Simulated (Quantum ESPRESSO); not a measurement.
# ZnS (F-43m): zone-centre phonons, part 2 of 3

Which modes does ZnS (F-43m) have at the zone centre?

Quantum ESPRESSO 7.5; DFT LDA, scalar-relativistic, plane waves, PseudoDojo norm-conserving pseudopotentials.

So far. Step 2 (A first look): A gap of 1.9 eV opens on this mesh, so the crystal is taken as an insulator; the start stands at -4.4 GPa. Step 4 (Self-consistent run for the response): The cell stands at -0.001 GPa, close enough for phonons.

The database entry behind the starting cell differs from later determinations by our own check (about 0.1 % short), so it need not match the best structure at ambient conditions.

### Step 5. Linear response at Γ

At q = 0 one unit cell holds all displacements; symmetry groups them into irreducible representations that are solved one by one. The response to a field gives ε∞ and the Born charges, which polar modes need.

The input, ph.in:

```
phonons
&INPUTPH
  prefix = 'x'
  outdir = './tmp'
  fildyn = 'g.dyn'
  tr2_ph = 1.0d-18
  epsil  = .true.
/
0.000000000000 0.000000000000 0.000000000000
```

The run is started by

```bash
OMP_NUM_THREADS=1 mpirun -n 4 ph.x -nk 4 -in ph.in > ph.out
```

Output:

```text
[banners, grids, parts of the stress and lines that vanish by symmetry left out]
[banner, memory and clock lines left out]
Program PHONON v.7.5

     ./tmp/x.save/

     IMPORTANT: XC functional enforced from input :
     Exchange-correlation= PW
                           (   1   4   0   0   0   0   0)
     Any further DFT definition will be discarded
     Please, verify this is what you really want

     G-vector sticks info

     Reading collected, re-writing distributed wavefunctions in ./tmp/

     Number and degeneracy of irreps per q-point
       N         xq(1)         xq(2)         xq(3)   N irreps
       1   0.000000000   0.000000000   0.000000000       2
        3   3

     Calculation of q =    0.0000000   0.0000000   0.0000000

     phonons

     bravais-lattice index     =            2
     lattice parameter (alat)  =      10.0108  a.u.
     unit-cell volume          =     250.8100 (a.u.)^3
     number of atoms/cell      =            2
     number of atomic types    =            2
     kinetic-energy cut-off    =      92.0000  Ry
     charge density cut-off    =     368.0000  Ry
     convergence threshold     =      1.0E-18
     beta                      =       0.7000
     number of iterations used =            4
     Exchange-correlation= PW
                           (   1   4   0   0   0   0   0)

     celldm(1)=   10.01079  celldm(2)=    0.00000  celldm(3)=    0.00000
     celldm(4)=    0.00000  celldm(5)=    0.00000  celldm(6)=    0.00000

     crystal axes: (cart. coord. in units of alat)
               a(1) = ( -0.5000  0.0000  0.5000 )
               a(2) = (  0.0000  0.5000  0.5000 )
               a(3) = ( -0.5000  0.5000  0.0000 )

     reciprocal axes: (cart. coord. in units 2 pi/alat)
               b(1) = ( -1.0000 -1.0000  1.0000 )
               b(2) = (  1.0000  1.0000  1.0000 )
               b(3) = ( -1.0000  1.0000 -1.0000 )

     Atoms inside the unit cell:

     Cartesian axes

     site n.  atom      mass           positions (alat units)
        1  Zn     65.3800   tau(    1) = (   -0.25000    0.25000    0.25000  )
        2  S      32.0600   tau(    2) = (    0.00000    0.00000    0.00000  )

     Computing dynamical matrix for
                    q = (   0.0000000   0.0000000   0.0000000 )

     25 Sym.Ops. (with q -> -q+G )

     G cutoff =  934.1674  (  29939 G-vectors)     FFT grid: ( 45, 45, 45)
     number of k points=    72
                       cart. coord. in units 2pi/alat
        k(    1) = (   0.0000000   0.0000000   0.0000000), wk =   0.0011574
        k(    2) = (  -0.0833333   0.0833333  -0.0833333), wk =   0.0092593
        k(    3) = (  -0.1666667   0.1666667  -0.1666667), wk =   0.0092593
        [... further k-points left out ...]

     PseudoPot. # 1 for Zn read from file:
     ./pseudo/Zn.upf
     Pseudo is Norm-conserving + core correction, Zval = 20.0
     Using radial grid of 1296 points,  6 beta functions with:
                l(1) =   0
                l(2) =   0
                l(3) =   1
                l(4) =   1
                l(5) =   2
                l(6) =   2

     PseudoPot. # 2 for S  read from file:
     ./pseudo/S.upf
     Pseudo is Norm-conserving + core correction, Zval =  6.0
     Using radial grid of 1132 points,  6 beta functions with:
                l(1) =   0
                l(2) =   0
                l(3) =   1
                l(4) =   1
                l(5) =   2
                l(6) =   2

     Mode symmetry, T_d (-43m)  point group:

     Electric field:
     Dielectric constant
     Born effective charges as d Force / d E

     Atomic displacements:
     There are    2 irreducible representations

     Representation     1      3 modes -  To be done

     Representation     2      3 modes -  To be done

     Alpha used in Ewald sum =   2.8000

     Electric Fields Calculation

      iter #   1   av.it.:   8.7
      thresh= 1.000E-02 alpha_mix =  0.700 |ddv_scf|^2 =  6.682E-08

      iter #   2   av.it.:  17.9
      thresh= 2.585E-05 alpha_mix =  0.700 |ddv_scf|^2 =  6.703E-09

      iter #   3   av.it.:  17.3
      thresh= 8.187E-06 alpha_mix =  0.700 |ddv_scf|^2 =  5.269E-11

      iter #   4   av.it.:  17.8
      thresh= 7.259E-07 alpha_mix =  0.700 |ddv_scf|^2 =  1.473E-12

      iter #   5   av.it.:  18.1
      thresh= 1.214E-07 alpha_mix =  0.700 |ddv_scf|^2 =  6.489E-14

      iter #   6   av.it.:  17.8
      thresh= 2.547E-08 alpha_mix =  0.700 |ddv_scf|^2 =  4.409E-16

      iter #   7   av.it.:  18.0
      thresh= 2.100E-09 alpha_mix =  0.700 |ddv_scf|^2 =  8.070E-18

      iter #   8   av.it.:  18.6
      thresh= 2.841E-10 alpha_mix =  0.700 |ddv_scf|^2 =  3.767E-20

     End of electric fields calculation

          Dielectric constant in cartesian axis

          (       6.227326736       0.000000000      -0.000000000 )
          (       0.000000000       6.227326736       0.000000000 )
          (      -0.000000000       0.000000000       6.227326736 )

          Effective charges (d Force / dE) in cartesian axis without acoustic sum rule applied (asr)

           atom    1  Zn    Mean Z*:        1.90786
      Ex  (        1.90786       -0.00000       -0.00000 )
      Ey  (       -0.00000        1.90786        0.00000 )
      Ez  (       -0.00000        0.00000        1.90786 )
           atom    2  S     Mean Z*:       -1.90893
      Ex  (       -1.90893        0.00000        0.00000 )
      Ey  (       -0.00000       -1.90893       -0.00000 )
      Ez  (        0.00000       -0.00000       -1.90893 )

          Effective charges Sum: Mean:       -0.00107
             -0.00107       -0.00000       -0.00000
             -0.00000       -0.00107        0.00000
             -0.00000        0.00000       -0.00107

          Effective charges (d Force / dE) in cartesian axis with asr applied:
           atom    1  Zn    Mean Z*:        1.90839
      E*x (        1.90839       -0.00000       -0.00000 )
      E*y (       -0.00000        1.90839        0.00000 )
      E*z (       -0.00000        0.00000        1.90839 )
           atom    2  S     Mean Z*:       -1.90839
      E*x (       -1.90839        0.00000        0.00000 )
      E*y (        0.00000       -1.90839       -0.00000 )
      E*z (        0.00000       -0.00000       -1.90839 )

     Representation #   1 modes #   1   2   3

     Self-consistent Calculation

      iter #   1   av.it.:   8.7
      thresh= 1.000E-02 alpha_mix =  0.700 |ddv_scf|^2 =  1.125E-07

      iter #   2   av.it.:  17.9
      thresh= 3.355E-05 alpha_mix =  0.700 |ddv_scf|^2 =  1.151E-08

      iter #   3   av.it.:  17.7
      thresh= 1.073E-05 alpha_mix =  0.700 |ddv_scf|^2 =  1.253E-10

      iter #   4   av.it.:  17.2
      thresh= 1.119E-06 alpha_mix =  0.700 |ddv_scf|^2 =  4.101E-13

      iter #   5   av.it.:  18.2
      thresh= 6.404E-08 alpha_mix =  0.700 |ddv_scf|^2 =  2.696E-15

      iter #   6   av.it.:  18.4
      thresh= 5.192E-09 alpha_mix =  0.700 |ddv_scf|^2 =  6.528E-17

[...]
End of self-consistent calculation

     Convergence has been achieved

     Representation #   2 modes #   4   5   6

     Self-consistent Calculation

[...]
iter #   3   av.it.:  18.4
      thresh= 8.698E-05 alpha_mix =  0.700 |ddv_scf|^2 =  2.725E-09

      iter #   4   av.it.:  18.5
      thresh= 5.221E-06 alpha_mix =  0.700 |ddv_scf|^2 =  2.190E-10

      iter #   5   av.it.:  18.6
      thresh= 1.480E-06 alpha_mix =  0.700 |ddv_scf|^2 =  1.183E-12

      iter #   6   av.it.:  19.2
      thresh= 1.087E-07 alpha_mix =  0.700 |ddv_scf|^2 =  3.805E-15

      iter #   7   av.it.:  18.7
      thresh= 6.169E-09 alpha_mix =  0.700 |ddv_scf|^2 =  1.854E-16

      iter #   8   av.it.:  18.8
      thresh= 1.362E-09 alpha_mix =  0.700 |ddv_scf|^2 =  1.880E-18

      iter #   9   av.it.:  18.6
      thresh= 1.371E-10 alpha_mix =  0.700 |ddv_scf|^2 =  1.236E-20

     End of self-consistent calculation

     Convergence has been achieved

     Number of q in the star =    1
     List of q in the star:
          1   0.000000000   0.000000000   0.000000000

          Dielectric constant in cartesian axis

          (       6.227326736       0.000000000      -0.000000000 )
          (       0.000000000       6.227326736       0.000000000 )
          (      -0.000000000       0.000000000       6.227326736 )

          Effective charges (d Force / dE) in cartesian axis without acoustic sum rule applied (asr)

           atom    1  Zn    Mean Z*:        1.90786
      Ex  (        1.90786       -0.00000       -0.00000 )
      Ey  (       -0.00000        1.90786        0.00000 )
      Ez  (       -0.00000        0.00000        1.90786 )
           atom    2  S     Mean Z*:       -1.90893
      Ex  (       -1.90893        0.00000        0.00000 )
      Ey  (       -0.00000       -1.90893       -0.00000 )
      Ez  (        0.00000       -0.00000       -1.90893 )

          Effective charges Sum: Mean:       -0.00107
             -0.00107       -0.00000       -0.00000
             -0.00000       -0.00107        0.00000
             -0.00000        0.00000       -0.00107

          Effective charges (d Force / dE) in cartesian axis with asr applied:
           atom    1  Zn    Mean Z*:        1.90839
      E*x (        1.90839       -0.00000       -0.00000 )
      E*y (       -0.00000        1.90839        0.00000 )
      E*z (       -0.00000        0.00000        1.90839 )
           atom    2  S     Mean Z*:       -1.90839
      E*x (       -1.90839        0.00000        0.00000 )
      E*y (        0.00000       -1.90839       -0.00000 )
      E*z (        0.00000       -0.00000       -1.90839 )

     Diagonalizing the dynamical matrix

     q = (    0.000000000   0.000000000   0.000000000 )

 **************************************************************************
     freq (    1) =      -0.085742 [THz] =      -2.860047 [cm-1]
     freq (    2) =      -0.085742 [THz] =      -2.860047 [cm-1]
     freq (    3) =      -0.085742 [THz] =      -2.860047 [cm-1]
     freq (    4) =       8.729645 [THz] =     291.189616 [cm-1]
     freq (    5) =       8.729645 [THz] =     291.189616 [cm-1]
     freq (    6) =       8.729645 [THz] =     291.189616 [cm-1]
 **************************************************************************

     Mode symmetry, T_d (-43m)  point group:

     freq (   1-   3) =         -2.9  [cm-1]   --> T_2  G_15 P_4   I+R
     freq (   4-   6) =        291.2  [cm-1]   --> T_2  G_15 P_4   I+R
```

The job ended after 12 min (4 MPI ranks of Arm Neoverse V1, shared host).

This step gave:

```
miss of the charge sum rule                                       : 0.001070 e
largest acoustic frequency at the zone centre before the sum rule : -2.86 cm⁻¹
highest optical zone-centre mode (no LO-TO term)                  : 291.2 cm⁻¹
lowest optical zone-centre mode                                   : 291.2 cm⁻¹
mean high-frequency dielectric constant                           : 6.227
largest Born charge in size (third of the trace)                  : 1.909 e
```

Born charge (rows field, columns displacement), before the sum rule (e), principal values of the symmetric part by kind of site:

```csv
atom,atoms with these values,low,middle,high,mean
Zn1,1,1.91,1.91,1.91,1.91
S2,1,-1.91,-1.91,-1.91,-1.91
```

In full for Zn1:

```
1.91 0.00 0.00
0.00 1.91 0.00
0.00 0.00 1.91
```

High-frequency dielectric tensor:

```
6.23 0.00 0.00
0.00 6.23 0.00
0.00 0.00 6.23
```

The acoustic modes at Γ come out as far as 2.9 cm⁻¹ from zero, where they should vanish, a small numerical error; the Born charges miss their sum rule by 0.0011 e, which is good.

### Step 6. Modes with the sum rule

A rigid shift of the crystal must cost nothing, but grids and finite bases break this; the acoustic sum rule is imposed before the matrix is diagonalised again. With Born charges the intensities follow, and the static dielectric tensor.

The input, dynmat.in:

```
&INPUT
  fildyn = 'g.dyn'
  asr    = 'simple'
  fileig = 'dynmat.eig'
  lperm  = .true.
/
```

The run is started by

```bash
dynmat.x -in dynmat.in > dynmat.out
```

Output:

```text
[banner, memory and clock lines left out]
Program DYNMAT v.7.5

     Reading Dynamical Matrix from file g.dyn
     ...Force constants read
     ...epsilon and Z* read
     A direction for q was not specified:TO-LO splitting will be absent

     Polarizability (A^3 units)
     multiply by 0.364638 for Clausius-Mossotti correction
        15.460307    0.000000   -0.000000
         0.000000   15.460307    0.000000
        -0.000000    0.000000   15.460307

     IR activities are in (D/A)^2/amu units

# mode   [cm-1]    [THz]      IR
    1     -0.00   -0.0000    0.0000
    2      0.00    0.0000    0.0000
    3      0.00    0.0000    0.0000
    4    291.20    8.7299    3.9060
    5    291.20    8.7299    3.9060
    6    291.20    8.7299    3.9060

Electronic dielectric permittivity tensor (relative, adimensional)
         6.227327    0.000000   -0.000000
         0.000000    6.227327    0.000000
        -0.000000    0.000000    6.227327

 ... with zone-center polar mode contributions
         8.870740   -0.000000    0.000000
        -0.000000    8.870740    0.000000
         0.000000    0.000000    8.870740
```

Wall time 0.45 s (1 thread).

Numbers from this step:

```
mean static dielectric constant : 8.871
```

Unit eigenvectors of the mass-weighted matrix after the sum rule; no LO-TO term. Modes at Γ, with each element's share of the kinetic energy:

```csv
mode,frequency (cm⁻¹),symmetry,Zn %,S %
1,0.0,acoustic,67,33
2,0.0,acoustic,67,33
3,0.0,acoustic,67,33
4,291.2,T2,33,67
5,291.2,T2,33,67
6,291.2,T2,33,67
```

Displacements in mode 5 (291.2 cm⁻¹), the largest set to 1:
```
Zn1  0.00  0.00 -0.49
S2   0.00  0.00  1.00
```

Degenerate modes summed, no LO-TO term. Lines of the infrared spectrum (strongest = 100):

```csv
position (cm⁻¹),lines merged,label,"IR intensity, relative"
291,3,T2,100
```

Static dielectric tensor (ions relaxed, fixed cell):

```
8.87 0.00 0.00
0.00 8.87 0.00
0.00 0.00 8.87
```

The rule moves no optical mode by more than 0.1 cm⁻¹.

### Step 7. Modes along a direction of q (1 0 0)

A longitudinal polar mode sets up a macroscopic field that stiffens it; the term hangs on the direction from which q goes to zero.

The input, dynmat.in:

```
&INPUT
  fildyn = 'g.dyn'
  asr    = 'simple'
  fileig = 'dynmat.eig'
  q(1)   = 1.0
  q(2)   = 0.0
  q(3)   = 0.0
/
```

The run is started by

```bash
dynmat.x -in dynmat.in > dynmat.out
```

Output:

```text
[banner, memory and clock lines left out]
Program DYNMAT v.7.5

     Reading Dynamical Matrix from file g.dyn
     ...Force constants read
     ...epsilon and Z* read

     Polarizability (A^3 units)
     multiply by 0.364638 for Clausius-Mossotti correction
        15.460307    0.000000   -0.000000
         0.000000   15.460307    0.000000
        -0.000000    0.000000   15.460307

     IR activities are in (D/A)^2/amu units

# mode   [cm-1]    [THz]      IR
    1     -0.00   -0.0000    0.0000
    2     -0.00   -0.0000    0.0000
    3      0.00    0.0000    0.0000
    4    291.20    8.7299    3.9060
    5    291.20    8.7299    3.9060
    6    347.55   10.4192    3.9060
```

Wall time 0.45 s (1 thread).

Numbers from this step:

| Property | Result |
| --- | --- |
| highest mode moved by the LO-TO term | 347.6 cm⁻¹ |

Zone-centre frequencies as printed; negative means imaginary. Modes:

```csv
mode,frequency (cm⁻¹)
1,0
2,0
3,0
4,291.2
5,291.2
6,347.6
```

The field moves one mode, from 291 to 348 cm⁻¹; the others stay.

### Step 8. Ground state, volume × 0.94

Bonds stiffen under compression, so frequencies follow the volume; the atoms are not relaxed anew.

The input, scf.in:

```
&CONTROL
  calculation = 'scf'
  prefix      = 'x'
  outdir      = './tmp'
  pseudo_dir  = './pseudo'
  tprnfor     = .true.
  tstress     = .true.
/
&SYSTEM
  ibrav       = 2
  celldm(1)   = 9.80642986
  nat         = 2
  ntyp        = 2
  ecutwfc     = 92.0
  occupations = 'fixed'
  nbnd        = 15
/
&ELECTRONS
  conv_thr         = 1.0d-12
  mixing_beta      = 0.7
  electron_maxstep = 100
/
ATOMIC_SPECIES
 Zn     65.3800  Zn.upf
 S      32.0600  S.upf
ATOMIC_POSITIONS crystal
 Zn     0.250000000   0.250000000   0.250000000
 S      0.000000000   0.000000000   0.000000000
K_POINTS automatic
 12 12 12 0 0 0
```

The run is started by

```bash
OMP_NUM_THREADS=1 mpirun -n 4 pw.x -nk 4 -in scf.in > scf.out
```

Output:

```text
[banners, grids, parts of the stress and lines that vanish by symmetry left out]
[banner, memory and clock lines left out]
Program PWSCF v.7.5

[...]
kinetic-energy cutoff     =      92.0000  Ry
     charge density cutoff     =     368.0000  Ry
     scf convergence threshold =      1.0E-12
[...]
Exchange-correlation= SLA  PW   NOGX NOGC
                           (   1   4   0   0   0   0   0)
[...]
24 Sym. Ops. (no inversion) found
[...]
number of k points=    72
[...]
End of self-consistent calculation
[...]
highest occupied, lowest unoccupied level (ev):     8.9226   11.3286
!    total energy              =    -440.07779429 Ry
[...]
convergence has been achieved in  10 iterations
[...]
atom    1 type  1   force =     0.00000000    0.00000000    0.00000000
     atom    2 type  2   force =     0.00000000    0.00000000    0.00000000
     Total force =     0.000000     Total SCF correction =     0.000000
[...]
total   stress  (Ry/bohr**3)                   (kbar)     P=       60.50
[...]
XML data file, charge density, pseudopotentials, collected wavefunctions
```

Run time: 22 s. Hardware: 4 MPI ranks; 86 s of CPU time.

Numbers from this step:

```yaml
volume_per_atom: 17.47 Å³
pressure: 6.05 GPa
gap_on_the_k_mesh: 2.406 eV
```

### Step 9. Zone-centre response, volume × 0.94

It starts from a fresh copy of the ground state of step 8.

ph.in: that of step 5 with these lines changed.

```diff
@@ -4,3 +4,3 @@
   outdir = './tmp'
-  fildyn = 'g.dyn'
+  fildyn = 's.dyn'
   tr2_ph = 1.0d-18
```

The run is started by

```bash
OMP_NUM_THREADS=1 mpirun -n 4 ph.x -nk 4 -in ph.in > ph.out
```

Output:

```text
[banners, grids, parts of the stress and lines that vanish by symmetry left out]
[banner, memory and clock lines left out]
Program PHONON v.7.5

[...]
Exchange-correlation= PW
                           (   1   4   0   0   0   0   0)
[...]
kinetic-energy cut-off    =      92.0000  Ry
     charge density cut-off    =     368.0000  Ry
     convergence threshold     =      1.0E-18
[...]
Exchange-correlation= PW
                           (   1   4   0   0   0   0   0)
[...]
q = (   0.0000000   0.0000000   0.0000000 )
     25 Sym.Ops. (with q -> -q+G )
     G cutoff =  896.4167  (  27989 G-vectors)     FFT grid: ( 45, 45, 45)
     number of k points=    72
[...]
Mode symmetry, T_d (-43m)  point group:
[...]
Dielectric constant
[...]
End of electric fields calculation
          Dielectric constant in cartesian axis
          (       6.224484109       0.000000000       0.000000000 )
          (       0.000000000       6.224484109      -0.000000000 )
          (       0.000000000       0.000000000       6.224484109 )
          Effective charges (d Force / dE) in cartesian axis without acoustic sum rule applied (asr)
           atom    1  Zn    Mean Z*:        1.81765
      Ex  (        1.81765        0.00000        0.00000 )
      Ey  (        0.00000        1.81765       -0.00000 )
      Ez  (        0.00000       -0.00000        1.81765 )
           atom    2  S     Mean Z*:       -1.81862
      Ex  (       -1.81862       -0.00000       -0.00000 )
      Ey  (       -0.00000       -1.81862        0.00000 )
      Ez  (       -0.00000        0.00000       -1.81862 )
          Effective charges Sum: Mean:       -0.00097
[...]
Effective charges (d Force / dE) in cartesian axis with asr applied:
           atom    1  Zn    Mean Z*:        1.81813
[...]
atom    2  S     Mean Z*:       -1.81813
[...]
Representation #   1 modes #   1   2   3
[...]
End of self-consistent calculation
     Convergence has been achieved
     Representation #   2 modes #   4   5   6
[...]
iter #   2   av.it.:  18.7
      thresh= 3.253E-04 alpha_mix =  0.700 |ddv_scf|^2 =  7.699E-07
```

Wall time 8.8 min (4 MPI ranks).

The run was cut off at its time limit.

### Step 10. Self-consistent run for the response, volume × 0.97

scf.in: that of step 8 with these lines changed.

```diff
@@ -10,3 +10,3 @@
   ibrav       = 2
-  celldm(1)   = 9.80642986
+  celldm(1)   = 9.90966302
   nat         = 2
```

The run is started by

```bash
OMP_NUM_THREADS=1 mpirun -n 4 pw.x -nk 4 -in scf.in > scf.out
```

Output:

```text
[banners, grids, parts of the stress and lines that vanish by symmetry left out]
[banner, memory and clock lines left out]
Program PWSCF v.7.5

[...]
kinetic-energy cutoff     =      92.0000  Ry
     charge density cutoff     =     368.0000  Ry
     scf convergence threshold =      1.0E-12
[...]
Exchange-correlation= SLA  PW   NOGX NOGC
                           (   1   4   0   0   0   0   0)
[...]
24 Sym. Ops. (no inversion) found
[...]
number of k points=    72
[...]
End of self-consistent calculation
[...]
highest occupied, lowest unoccupied level (ev):     8.4089   10.6704
!    total energy              =    -440.08003050 Ry
[...]
convergence has been achieved in  11 iterations
[...]
atom    1 type  1   force =     0.00000000    0.00000000    0.00000000
     atom    2 type  2   force =     0.00000000    0.00000000   -0.00000000
     Total force =     0.000000     Total SCF correction =     0.000000
[...]
total   stress  (Ry/bohr**3)                   (kbar)     P=       27.74
[...]
XML data file, charge density, pseudopotentials, collected wavefunctions
```

It took 24 s on 4 MPI ranks.

Read from the output:

```yaml
volume_per_atom: 18.03 Å³
pressure: 2.774 GPa
gap_on_the_k_mesh: 2.262 eV
```

(Part 2 of 3 ends here.)

[Host names and launcher messages were left out of these logs when they were recorded.]

[Logs are printed without paths, hosts, clocks, repeated set-up lines and the standing remarks that a program may print on its own settings, such as how far it seeks lower states.]

[Hosts, paths, dates, database ids (printed as entryN), source tags and the programs' standing remarks are cut or masked in the printed files.]
